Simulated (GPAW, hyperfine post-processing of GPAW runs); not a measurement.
# Na3Ni2SbO6: isotropic lines and sites in a paramagnetic 23Na spectrum

Calculated values: DFT, revPBE+U, plane-wave PAW, GPAW setups, collinear spin, scalar-relativistic (GPAW), contact and point-dipole shifts scaled to 330 K with Θ = 0 K (a pure Curie law); spin-only moments, above the ordering temperature.

```cif
data_structure
_symmetry_space_group_name_H-M 'P 1'
_symmetry_Int_Tables_number 1
_cell_length_a 5.3645
_cell_length_b 5.3645
_cell_length_c 5.6839
_cell_angle_alpha 99.027
_cell_angle_beta 99.027
_cell_angle_gamma 119.978
_cell_volume 134.53
loop_
_atom_site_label
_atom_site_type_symbol
_atom_site_fract_x
_atom_site_fract_y
_atom_site_fract_z
_atom_site_occupancy
Sb1 Sb 0.50000 0.50000 0.00000 1
Ni2 Ni 0.16620 0.83380 0.00000 1
Ni3 Ni 0.83380 0.16620 0.00000 1
Na4 Na 0.32525 0.67475 0.50000 1
Na5 Na 0.67475 0.32525 0.50000 1
Na6 Na 0.00000 0.00000 0.50000 1
O7 O 0.88639 0.56791 0.20442 1
O8 O 0.56791 0.88639 0.20442 1
O9 O 0.43209 0.11361 0.79558 1
O10 O 0.11361 0.43209 0.79558 1
O11 O 0.74974 0.74974 0.79572 1
O12 O 0.25026 0.25026 0.20428 1
```

23Na MAS at 4.7 T (53.0 MHz), 60 kHz, 330 K; contact and dipolar shift alone, no orbital or quadrupolar part; lines under 1.5 % of the strongest are left out. Lines of the NMR spectrum (strongest = 100):

```
position (ppm)  intensity
         139.0        2.1
        1271.8        100
        1381.9         50
        2404.7        1.8
```

Q: Find the isotropic shifts among the lines and assign them to the Na sites.

Sidebands are spaced by 1133 ppm (the spinning rate over the resonance of 53.0 MHz). An isotropic line need not be the tallest: it is the area-weighted centre of its own family of sidebands, and the one that stays put when the rate is changed. Isotropic shifts: 1272 ppm for atom 4 and the 1 atom equivalent to it (8 Ni through links of 89° (8) and 168° (4)), reduced anisotropy 600 ppm; 1382 ppm for atom 6 (8 Ni through links of 89 to 92° (8) and 168° (4)), reduced anisotropy 629 ppm. The families' total areas stand as 2:1, which settles the match.

Run time: 2.6 min on 4 MPI ranks of Arm Neoverse V2, shared host (GPAW, SCF, revPBE+U, spin-polarised, Na3Ni2SbO6, 12 atoms, k-mesh 4×4×4, cutoff 500 eV).

[Logs are printed without paths, hosts, clocks, repeated set-up lines and the standing remarks that a program may print on its own settings, such as how far it seeks lower states.]

[Hosts, paths, dates, database ids (printed as entryN), source tags and the programs' standing remarks are cut or masked in the printed files.]
